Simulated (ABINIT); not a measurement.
**K2S (Fm-3m): a self-consistent loop beyond G0W0, cycle by cycle**

Aim: iterate the self-energy on K2S (Fm-3m) and follow the gap from cycle to cycle.

Calculated with ABINIT 10.8.3; PBE and many-body steps on it, plane waves.

## 1. Starting point

It takes space group Fm-3m (No. 225, cubic). Conventional cell: a = 7.391 Å, b = 7.391 Å, c = 7.391 Å, α = 90.00°, β = 90.00°, γ = 90.00°. Nearest to K lie 4 S at 3.20 Å. Nearest to S lie 8 K at 3.20 Å. Farther neighbours and most contacts between anions are not listed.

The cell and positions come from the Crystallography Open Database and are kept as given unless a step says otherwise.

## 2. Empty states on the mesh, 2×2×2 mesh, 57 bands

This step: ABINIT 10.8.3; DFT, PBE, plane waves, norm-conserving pseudopotentials.

The sums over transitions need many empty states on a uniform mesh; this step solves for them.

run.abi

```
acell 3*1.0 Angstrom
rprim 
  -0.000000000000 3.695500000000 3.695500000000
  3.695500000000 -0.000000000000 3.695500000000
  3.695500000000 3.695500000000 -0.000000000000
ntypat 2
znucl 19 16
natom 3
typat 1 1 2
xred 
  0.250000000000 0.250000000000 0.250000000000
  0.750000000000 0.750000000000 0.750000000000
  0.000000000000 0.000000000000 0.000000000000
pp_dirpath "pseudos"
pseudos "K.upf, S.upf"
ecut 33
ngkpt 2 2 2
nshiftk 1
shiftk 0 0 0
kptopt 1
chksymbreak 0
iscf -2
irdden 1
istwfk *1
nband 57
nbdbuf 4
tolwfr 1e-09
nstep 60
prtvol 0
indata_prefix "in"
outdata_prefix "out"
tmpdata_prefix "tmp"
```

Launch:

```sh
> OMP_NUM_THREADS=1 mpirun -n 4 abinit run.abi > log
```

Numbers of over 12 decimals in the logs are rounded to 6 here.

Log:

```text
.Version 10.8.3 of ABINIT. v10.8.2 released Aug 2026.

 Symmetries : space group Fm -3 m (#225); Bravais cF (face-center cubic)
[... echo of the input left out ...]
== DATASET  1 ==================================================================
-   mpi_nproc: 4, omp_nthreads: 1 (-1 if OMP is not activated)
-    --> not optimal distribution: autoparal keyword recommended in input file <--

--- !DatasetInfo
iteration_state: {dtset: 1, }
dimensions: {natom: 3, nkpt: 3, mband: 57, nsppol: 1, nspinor: 1, nspden: 1, mpw: 6218, }
cutoff_energies: {ecut:  33.0, pawecutdg:  -1.0, }
[...]
0.75415    0.75415    0.87488    0.87488    0.91997    0.97092    0.97092    1.02602
   1.02602    1.02602    1.03589    1.03589    1.03589    1.04279    1.04279    1.04279
   1.07462
 prteigrs : prtvol=0 or 1, do not print more k-points.

== END DATASET(S) ==============================================================
================================================================================

 -outvars: echo values of variables after computation  --------
            nband          57
             nkpt           3
          spgroup         225
 [... the other variables as echoed above ...]

 Calculation completed.
```

The job ended after 20 s (4 MPI ranks of Arm Neoverse N1, shared host; peak memory 0.3 GiB; 79 s of CPU time).

Numbers from this step:

- gap: 2.395 eV
- k of the valence top: 0.5, 0.5, 0
- k of the conduction bottom: 0, 0, 0
- least direct gap: 2.597 eV
- k points computed: 3
- lowest point of the top converged band, above the valence top: 26.51 eV

On this mesh the gap is 2.395 eV.

The density comes from a self-consistent run that is not shown.

## 3. Screening, 2×2×2 mesh, 53 bands, screening to 87.1 eV

The RPA dielectric matrix is built and inverted for each q.

This step: RPA screening on PBE, plane waves, norm-conserving pseudopotentials.

Changes to run.abi since step 2:

```diff
@@ -21,10 +21,11 @@
 chksymbreak 0
-iscf -2
-irdden 1
 istwfk *1
-nband 57
-nbdbuf 4
-tolwfr 1e-09
-nstep 60
-prtvol 0
+occopt 1
+irdwfk 1
+optdriver 3
+nband 53
+ecuteps 3.2
+inclvkb 2
+awtr 1
+symchi 1
 indata_prefix "in"
```

Log:

```text
.Version 10.8.3 of ABINIT. v10.8.2 released Aug 2026.

 Symmetries : space group Fm -3 m (#225); Bravais cF (face-center cubic)
[... echo of the input left out ...]
== DATASET  1 ==================================================================
-   mpi_nproc: 4, omp_nthreads: 1 (-1 if OMP is not activated)

--- !DatasetInfo
iteration_state: {dtset: 1, }
dimensions: {natom: 3, nkpt: 3, mband: 53, nsppol: 1, nspinor: 1, nspden: 1, mpw: 6218, }
cutoff_energies: {ecut:  33.0, pawecutdg:  -1.0, }
electrons: {nelect:   2.40000000E+01, charge:   0.00000000E+00, occopt:   1.00000000E+00, tsmear:   1.00000000E-02, }

 SCREENING: Calculation of the susceptibility and dielectric matrices

 Based on a program developped by R.W. Godby, V. Olevano, G. Onida, and L. Reining.
 Incorporated in ABINIT by V. Olevano, G.-M. Rignanese, and M. Torrent.
.Using double precision arithmetic ; gwpc =  8

[... cell and pseudopotentials left out ...]
--------------------------------------------------------------------------------

 ==== K-mesh for the wavefunctions ====
 Number of points in the irreducible wedge :     3
[... list of points left out ...]
 Together with 48 symmetry operations and time-reversal symmetry
 yields     8 points in the full Brillouin Zone.

 ==== Q-mesh for the screening function ====
 Number of points in the irreducible wedge :     3
[... list of points left out ...]
 Together with 48 symmetry operations and time-reversal symmetry
 yields     8 points in the full Brillouin Zone.

 setmesh: FFT mesh size selected  =    36x   36x   36
          total number of points  =        46656

 vcoul_init : cutoff-mode = AUXILIARY_FUNCTION
 q-points for optical limit:   1
     1)      0.000010    0.000020    0.000030

- screening: taking advantage of time-reversal symmetry
- Maximum band index for partially occupied states nbvw = 12
- Remaining bands to be divided among processors   nbcw = 41
- Number of bands treated by each node ~10

 Number of electrons calculated from density =   24.0000; Expected =   24.0000
 average of density, n =  0.035234
 r_s =    1.8923
 omega_plasma =   18.1067 [eV]

 calculating chi0 at frequencies [eV] :
  1    0.000000E+00    0.000000E+00
  2    0.000000E+00    1.810665E+01

--------------------------------------------------------------------------------
  q-point number  1        q = ( 0.000000, 0.000000, 0.000000) [r.l.u.]
--------------------------------------------------------------------------------
[... chi0 elements left out ...]
 For q-point:  0.000010 0.000020 0.000030
  dielectric constant =   3.5025
  dielectric constant without local fields =   4.2825

  Average fulfillment of the sum rule on Im[epsilon] for q-point    1 :     49.27  [%]
[... wings left out ...]
  q-point number  2        q = ( 0.500000, 0.000000, 0.000000) [r.l.u.]
--------------------------------------------------------------------------------
[... chi0 elements left out ...]
  Average fulfillment of the sum rule on Im[epsilon] for q-point    2 :     58.99  [%]

 [... 1 further q-points ...]
```

The job ended after 7.2 s (4 MPI ranks; peak memory 0.65 GiB).

Numbers from this step:

| Item | Value |
| --- | --- |
| ε∞ with local fields, on this mesh, along the program's q direction | 3.502 |
| the same without local fields | 4.282 |
| plasma frequency | 18.11 eV |
| plane waves in the screening matrix | 169 |

Local fields lower ε∞ by 18 %. On a Γ-centred mesh this coarse the value itself is usually too large, while a short band sum pulls it down.

## 4. G0W0

The self-energy is evaluated for the states that the input lists, and the levels follow from it, in one-shot runs by the linearised quasiparticle equation.

This step: G0W0 on PBE, plane waves, norm-conserving pseudopotentials.

Changes to run.abi since step 3:

```diff
@@ -24,8 +24,17 @@
 irdwfk 1
-optdriver 3
+optdriver 4
 nband 53
+gwcalctyp 0
+ecutsigx 33
+symsigma 1
+nkptgw 2
+kptgw 
+  0.5000000000 0.5000000000 0.0000000000
+  0.0000000000 0.0000000000 0.0000000000
+bdgw 
+  11 14
+  10 15
 ecuteps 3.2
-inclvkb 2
-awtr 1
-symchi 1
+irdscr 1
+ppmodel 1
 indata_prefix "in"
```

Log:

```text
.Version 10.8.3 of ABINIT. v10.8.2 released Aug 2026.

 Symmetries : space group Fm -3 m (#225); Bravais cF (face-center cubic)
[... echo of the input left out ...]
== DATASET  1 ==================================================================
-   mpi_nproc: 4, omp_nthreads: 1 (-1 if OMP is not activated)

--- !DatasetInfo
iteration_state: {dtset: 1, }
dimensions: {natom: 3, nkpt: 3, mband: 53, nsppol: 1, nspinor: 1, nspden: 1, mpw: 6218, }
cutoff_energies: {ecut:  33.0, pawecutdg:  -1.0, }
electrons: {nelect:   2.40000000E+01, charge:   0.00000000E+00, occopt:   1.00000000E+00, tsmear:   1.00000000E-02, }

 SIGMA: Calculation of the GW corrections

 Based on a program developped by R.W. Godby, V. Olevano, G. Onida, and L. Reining.
 Incorporated in ABINIT by V. Olevano, G.-M. Rignanese, and M. Torrent.
.Using double precision arithmetic ; gwpc =  8

[... cell and pseudopotentials left out ...]
--------------------------------------------------------------------------------

 ==== K-mesh for the wavefunctions ====
 Number of points in the irreducible wedge :     3
[... list of points left out ...]
 Together with 48 symmetry operations and time-reversal symmetry
 yields     8 points in the full Brillouin Zone.

 ==== Q-mesh for screening function ====
 Number of points in the irreducible wedge :     3
[... list of points left out ...]
 Together with 48 symmetry operations and time-reversal symmetry
 yields     8 points in the full Brillouin Zone.

 vcoul_init : cutoff-mode = AUXILIARY_FUNCTION
 q-points for optical limit:   1
     1)      0.000010    0.000020    0.000030
 setmesh: FFT mesh size selected  =    54x   54x   54
          total number of points  =       157464

 Number of electrons calculated from density =   24.0000; Expected =   24.0000
 average of density, n =  0.035234
 r_s =    1.8923
 omega_plasma =   18.1067 [eV]

 === KS Band Gaps ===
  >>>> For spin  1
   Minimum direct gap =   2.5968 [eV], located at k-point      :   0.0000  0.0000  0.0000
   Fundamental gap    =   2.3953 [eV], Top of valence bands at :   0.5000  0.5000  0.0000
                                       Bottom of conduction at :   0.0000  0.0000  0.0000
 SIGMA fundamental parameters:
 PLASMON POLE MODEL  1
 number of plane-waves for SigmaX                 6183
 number of plane-waves for SigmaC and W            169
 number of plane-waves for wavefunctions          6183
 number of bands                                    53
 number of independent spin polarizations            1
 number of spinorial components                      1
 number of k-points in IBZ                           3
 number of q-points in IBZ                           3
 number of symmetry operations                      48
 number of k-points in BZ                            8
 number of q-points in BZ                            8
 number of frequencies for dSigma/dE                 9
 frequency step for dSigma/dE [eV]                0.25
 number of omega for Sigma on real axis              0
 max omega for Sigma on real axis  [eV]           0.00
 zcut for avoiding poles [eV]                     0.10

 EPSILON^-1 parameters (SCR file):
 dimension of the eps^-1 matrix on file            169
 dimension of the eps^-1 matrix used               169
 number of plane-waves for wavefunctions          6183
 number of bands                                    53
 number of q-points in IBZ                           3
 number of frequencies                               2
 number of real frequencies                          1
 number of imag frequencies                          1

 matrix elements of self-energy operator (all in [eV])

 Perturbative Calculation

--- !SelfEnergy_ee
iteration_state: {dtset: 1, }
kpoint     : [   0.500,    0.500,    0.000, ]
spin       : 1
KS_gap     :    3.516
QP_gap     :    4.753
Delta_QP_KS:    1.237
data: !SigmaeeData |
     Band     E0 <VxcDFT>   SigX SigC(E0)      Z dSigC/dE  Sig(E)    E-E0       E
       11   1.680 -12.042 -15.038   2.268   0.789  -0.267 -12.617  -0.574   1.106
       12   1.680 -12.042 -15.038   2.268   0.789  -0.267 -12.617  -0.574   1.106
       13   5.196  -5.893  -2.507  -2.603   0.846  -0.181  -5.231   0.663   5.859
       14   6.983  -8.456  -3.827  -2.742   0.839  -0.192  -6.873   1.583   8.566

--- !SelfEnergy_ee
iteration_state: {dtset: 1, }
kpoint     : [   0.000,    0.000,    0.000, ]
spin       : 1
KS_gap     :    2.597
QP_gap     :    3.824
Delta_QP_KS:    1.227
data: !SigmaeeData |
     Band     E0 <VxcDFT>   SigX SigC(E0)      Z dSigC/dE  Sig(E)    E-E0       E
       10   1.479 -11.640 -14.598   2.234   0.790  -0.266 -12.211  -0.572   0.907
       11   1.479 -11.640 -14.598   2.234   0.790  -0.266 -12.211  -0.572   0.907
       12   1.479 -11.640 -14.598   2.234   0.790  -0.266 -12.211  -0.572   0.907
       13   4.075  -6.259  -2.801  -2.681   0.843  -0.186  -5.603   0.656   4.731
       14   7.147  -8.988  -4.067  -2.686   0.838  -0.193  -7.115   1.873   9.020
       15   7.147  -8.988  -4.067  -2.686   0.838  -0.193  -7.115   1.873   9.020

== END DATASET(S) ==============================================================
================================================================================

 -outvars: echo values of variables after computation  --------
           etotal      0.0000000000E+00
            nband          53
             nkpt           3
          spgroup         225
 [... the other variables as echoed above ...]

 Calculation completed.
```

It took 6.1 s on 4 MPI ranks; peak memory 0.36 GiB.

Numbers from this step:

* G0W0 gap on the points computed: 3.625 eV
* starting gap on the mesh: 2.395 eV
* k of the valence top: 0.5, 0.5, 0
* k of the conduction bottom: 0, 0, 0
* Z at the valence top: 0.789
* Z at the conduction bottom: 0.843
* least direct G0W0 gap on the computed points: 3.824 eV

The gap on the mesh goes from 2.40 eV to 3.62 eV, a correction of +1.23 eV.

## 5. QSGW, cycle 1

This step: QSGW on PBE, plane waves, norm-conserving pseudopotentials.

Changes to run.abi since step 4:

```diff
@@ -26,12 +26,14 @@
 nband 53
-gwcalctyp 0
+gwcalctyp 28
 ecutsigx 33
-symsigma 1
-nkptgw 2
+symsigma 0
+nkptgw 3
 kptgw 
+  0.0000000000 0.0000000000 0.0000000000
+  0.5000000000 0.0000000000 0.0000000000
   0.5000000000 0.5000000000 0.0000000000
-  0.0000000000 0.0000000000 0.0000000000
 bdgw 
-  11 14
-  10 15
+  10 18
+  10 18
+  10 18
 ecuteps 3.2
```

Log:

```text
.Version 10.8.3 of ABINIT. v10.8.2 released Aug 2026.

 Symmetries : space group Fm -3 m (#225); Bravais cF (face-center cubic)
[... echo of the input left out ...]
== DATASET  1 ==================================================================
-   mpi_nproc: 4, omp_nthreads: 1 (-1 if OMP is not activated)

--- !DatasetInfo
iteration_state: {dtset: 1, }
dimensions: {natom: 3, nkpt: 3, mband: 53, nsppol: 1, nspinor: 1, nspden: 1, mpw: 6218, }
cutoff_energies: {ecut:  33.0, pawecutdg:  -1.0, }
electrons: {nelect:   2.40000000E+01, charge:   0.00000000E+00, occopt:   1.00000000E+00, tsmear:   1.00000000E-02, }

 SIGMA: Calculation of the GW corrections

 Based on a program developped by R.W. Godby, V. Olevano, G. Onida, and L. Reining.
 Incorporated in ABINIT by V. Olevano, G.-M. Rignanese, and M. Torrent.
.Using double precision arithmetic ; gwpc =  8

[... cell and pseudopotentials left out ...]
--------------------------------------------------------------------------------

 ==== K-mesh for the wavefunctions ====
 Number of points in the irreducible wedge :     3
[... list of points left out ...]
 Together with 48 symmetry operations and time-reversal symmetry
 yields     8 points in the full Brillouin Zone.

 ==== Q-mesh for screening function ====
 Number of points in the irreducible wedge :     3
[... list of points left out ...]
 Together with 48 symmetry operations and time-reversal symmetry
 yields     8 points in the full Brillouin Zone.

 vcoul_init : cutoff-mode = AUXILIARY_FUNCTION
 q-points for optical limit:   1
     1)      0.000010    0.000020    0.000030
 setmesh: FFT mesh size selected  =    54x   54x   54
          total number of points  =       157464

 Number of electrons calculated from density =   24.0000; Expected =   24.0000
[...]
--- !SelfEnergy_ee
iteration_state: {dtset: 1, }
kpoint     : [   0.500,    0.000,    0.000, ]
spin       : 1
KS_gap     :    4.798
QP_gap     :    6.462
Delta_QP_KS:    1.664
data: !SigmaeeData |
     Band     E_DFT   <VxcDFT>   E(N-1)  <Hhartree>   SigX  SigC[E(N-1)]    Z     dSigC/dE  Sig[E(N)]  DeltaE  E(N)_pert E(N)_diago
[...]
--- !SelfEnergy_ee
iteration_state: {dtset: 1, }
kpoint     : [   0.500,    0.500,    0.000, ]
spin       : 1
KS_gap     :    3.516
QP_gap     :    5.026
Delta_QP_KS:    1.510
data: !SigmaeeData |
     Band     E_DFT   <VxcDFT>   E(N-1)  <Hhartree>   SigX  SigC[E(N-1)]    Z     dSigC/dE  Sig[E(N)]  DeltaE  E(N)_pert E(N)_diago
[...]
17     9.286    -8.436     9.286    17.722    -3.485    -3.006     1.000     0.000    -6.491     1.945    11.231    11.241
       18     9.286    -8.436     9.286    17.722    -3.485    -3.006     1.000     0.000    -6.491     1.945    11.231    11.241

 New Fermi energy :        1.065044E-01 Ha ,    2.898131E+00 eV

 === QP Band Gaps ===
  >>>> For spin  1
   Minimum direct gap =   4.0955 [eV], located at k-point      :   0.0000  0.0000  0.0000
   Fundamental gap    =   3.9096 [eV], Top of valence bands at :   0.5000  0.5000  0.0000
                                       Bottom of conduction at :   0.0000  0.0000  0.0000

 writing QP data on file : out_QPS

 Convergence of QP corrections
 >>>>> For spin  1 <<<<<
.  kptgw no:  1; Maximum DeltaE = (   0.000   0.000) for band index:  5
.  kptgw no:  2; Maximum DeltaE = (   2.161   0.001) for band index:  8
.  kptgw no:  3; Maximum DeltaE = (   1.722   0.001) for band index:  6

== END DATASET(S) ==============================================================
================================================================================

 -outvars: echo values of variables after computation  --------
           etotal      0.0000000000E+00
            nband          53
             nkpt           3
          spgroup         225
 [... the other variables as echoed above ...]

 Calculation completed.
```

Wall time 13 s (4 MPI ranks); peak memory 1 GiB.

This step gave:

| Property | Result |
| --- | --- |
| quasiparticle gap on the points computed | 3.910 eV |
| gap of the density functional on the mesh | 2.395 eV |
| k of the valence top | 0.5, 0.5, 0 |
| k of the conduction bottom | 0, 0, 0 |
| Z at the valence top | 1 |
| Z at the conduction bottom | 1 |
| least direct quasiparticle gap on the computed points | 4.096 eV |

Against G0W0 in ABINIT (2×2×2 mesh, 53 bands, screening to 87.1 eV, Godby-Needs plasmon pole), the gap moves by +0.285 eV.

(Continued in part 2 of 3.)

[Paths, hosts, dates, memory and timing lines, banners, echoed tables and standing remarks are left out of the program output.]

[Logs are printed without paths, hosts, clocks, repeated set-up lines and the standing remarks that a program may print on its own settings, such as how far it seeks lower states.]

[Runs of the session that timed out or met a known fault of the program may be left out.]

[Hosts, paths, dates, database ids (printed as entryN), source tags and the programs' standing remarks are cut or masked in the printed files.]

[G0W0 gaps are taken among the corrected bands and points alone; a level outside them can change the order at an edge.]

[Where the unnamed code stands beside ABINIT at settings called matched, ABINIT's density can come from a denser mesh and the files from another edition; pairs whose starting gaps differed by over 0.03 eV were left out, so agreement reads better than it is.]
